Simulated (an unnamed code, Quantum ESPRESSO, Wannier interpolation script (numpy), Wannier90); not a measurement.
# PdPt: spin Hall conductivity from Wannier functions, part 3 of 3

Aim: the intrinsic spin Hall conductivity of PdPt and its change with filling.

Quantum ESPRESSO and Wannier90; PBE, plane waves, spinors with spin–orbit coupling; Wannier interpolation.

So far. Step 9 (Berry-phase sums): The model follows the run's bands within 1.5 eV of the Fermi energy to 3.6 meV r.m.s. and 22 meV at worst, inside the 50 and 400 meV that were set as limits. Step 9 (Berry-phase sums): On the meshes from coarse to fine the spin Hall component z:xy at 300 K reads 2103, 2203 and 2204 (hbar/e) S/cm. The last step changes it by under 1 %, so at the Fermi energy the sum has settled for this model.

In doubt: a PseudoDojo file used here is known to give poor structures and forces, which bears on pressures, cells, forces and phonons.

## 10. Spin Hall conductivity by postw90

Level of this step: PBE plane-wave DFT on spinors with spin-orbit coupling, PseudoDojo norm-conserving fully relativistic potentials; Wannier interpolation, rigid bands, intrinsic parts (Wannier90).

postw90 gives one component by its own formula, as a check of size and sign.

The input, w.win:

```
(the same file with)
berry = true
berry_task = shc
shc_method = qiao
berry_kmesh = 18 18 18
shc_alpha = 1
shc_beta = 2
shc_gamma = 3
kubo_adpt_smr = false
kubo_smr_fixed_en_width = 0.05
fermi_energy_min = 20.3711
fermi_energy_max = 22.3711
fermi_energy_step = 0.1
```

Run with:

```bash
$ OMP_NUM_THREADS=1 mpirun -n 4 postw90.x w > shc.out
```

What it wrote:

```text
[excerpt: banners, tables of k-points and intermediate centres left out]
                                    SYSTEM
                                    ------
                              Lattice Vectors (Ang)
                    a_1     1.383401   0.798707   4.560367
                    a_2    -1.383401   0.798707   4.560367
                    a_3     0.000000  -1.597414   4.560367
                   Unit Cell Volume:      30.23338  (Ang^3)
                        Reciprocal-Space Vectors (Ang^-1)
                    b_1     2.270919   1.311116   0.459260
                    b_2    -2.270919   1.311116   0.459260
                    b_3     0.000000  -2.622232   0.459260
 *----------------------------------------------------------------------------*
 |   Site       Fractional Coordinate          Cartesian Coordinate (Ang)     |
 +----------------------------------------------------------------------------+
 | pd   1   0.00000   0.00000   0.00000   |    0.00000   0.00000   0.00000    |
 | pt   1   0.50000   0.50000   0.50000   |    0.00000   0.00000   6.84055    |
 *----------------------------------------------------------------------------*
 *-------------------------------- POSTW90 -----------------------------------*
 |  Number of Wannier Functions               :                36             |
 |  Number of electrons per state             :                 1             |
 |  Scissor shift applied to conduction bands :             0.000             |
 |  Number of valence bands                   :       not defined             |
 |  Fermi energy     :      21 steps from   20.371 to   22.371 eV             |
 |  Output verbosity (1=low, 5=high)          :                 1             |
 |  Timing Level (1=low, 5=high)              :                 1             |
[... cut ...]
 +----------------------------------------------------------------------------+
 | Completeness relation is fully satisfied [Eq. (B1), PRB 56, 12847 (1997)]  |
 +----------------------------------------------------------------------------+
 |                  b_k Vectors (Ang^-1) and Weights (Ang^2)                  |
 |                  ----------------------------------------                  |
 |            No.         b_k(x)      b_k(y)      b_k(z)        w_b           |
 |            ---        --------------------------------     --------        |
 +----------------------------------------------------------------------------+
 |                           b_k Directions (Ang^-1)                          |
 |                           -----------------------                          |
 |            No.           x           y           z                         |
 |            ---        --------------------------------                     |
 +----------------------------------------------------------------------------+
 Reading restart information from file w.chk :
 written on   at 00:31:39 ... done
 Reading overlaps from w.mmn in get_AA_R
 Reading spin matrices from w.spn in get_SS_R : Created
 Reading spin matrices from w.spn in get_SHC_R : Created
 Reading overlaps from w.mmn in get_SHC_R
 Properties calculated in module  b e r r y
   * Spin Hall Conductivity
     Qiao's SHC (Phys.Rev.B 98.214402)
     Fermi energy scan
 Calculation started
 Interpolation grid: 18 18 18
 Using fixed smearing
       fixed smearing width    0.050 eV
 Output data files related to Spin Hall conductivity:
   * w-shc-fermiscan.dat
 All done: postw90 exiting
```

T = 0 K, mesh [18, 18, 18]. Table of spin Hall conductivity, z:xy by shift of the Fermi energy, zero at the Fermi energy typed for the model:

```
shift of the Fermi energy (eV)  spin Hall conductivity, z:xy ((hbar/e) S/cm)
                        -1.000                                           160
                        -0.900                                           467
                        -0.800                                          1229
                        -0.700                                           389
                        -0.600                                           624
                        -0.500                                          1029
                        -0.400                                          1260
                        -0.300                                          2282
                        -0.200                                          2734
                        -0.100                                          2523
                         0.000                                          2526
                         0.100                                          2827
                         0.200                                          3802
                         0.300                                          1477
                         0.400                                          1236
                         0.500                                          1008
                         0.600                                           981
                         0.700                                           818
                         0.800                                           653
                         0.900                                           653
                         1.000                                           593
```

The scan is centred on the Fermi energy typed for the model. At zero temperature and on this coarse mesh it is a rough check: at zero shift it gives 2526, and the dense sum at 300 K gave 2204 for this component. The two also damp close pairs of states differently (0.05 and 0.02 eV), which matters where spin–orbit splittings are that small.

## 11. By hand

The volume an atom is 15.12 Å³, and its cube root, d = 2.47 Å, serves as a length scale. One conductance quantum over that length gives (e²/h)/d = 3.874×10⁻⁵ S / 2.47×10⁻⁸ cm = 1568 S/cm. The computed 2204 (ħ/e) × S/cm is 1.41 of that. For a sample with a resistivity of 50 μΩ cm (σ = 2×10⁴ S/cm, a value assumed for the example) the spin Hall angle, θ = (2e/ħ) σ_s/σ, would be 2 × 2204/20000 = 22 %; authors who leave out the factor 2 quote half of that.

## 12. Outcome

```json
{
  "spin Hall conductivity z:xy (spin:current,field) at 300 K": "2204 (hbar/e) S/cm",
  "Wannier functions": "36, miss along the path 3.6 meV r.m.s. near the Fermi energy"
}
```

What this shows: The spin Hall conductivity z:xy is 2204 (hbar/e) S/cm, of the size found in the strongest spin Hall conductors. Within ±1.0 eV this spin Hall component is largest in size, about 2295, with the Fermi energy shifted by -0.10 eV; away from zero shift the mesh wasn't checked. Along the transition series the intrinsic spin Hall conductivity tends to be negative up to about seven s and d electrons an atom and positive beyond, following the sign of L·S. This crystal has 10, and its sign follows the trend. Only the intrinsic part is computed; wherever there are carriers, scattering adds side-jump and skew parts of either sign. The cell comes from a database of computed structures and need not be a phase that has been made.

[Logs and program files are shortened in this print: banners, set-up blocks, solver, clock and traceback lines can be left out without a mark of their own.]

[Logs are printed without paths, hosts, clocks, repeated set-up lines and the standing remarks that a program may print on its own settings, such as how far it seeks lower states.]

[Hosts, paths, dates, database ids (printed as entryN), source tags and the programs' standing remarks are cut or masked in the printed files.]

[Where a cell is said to come from a database of computed structures, the database is the Materials Project.]

[Lattice constants of own cells that a recipe calls measured were typed without a cited source.]

[This study's Quantum ESPRESSO runs used version 7.5.]
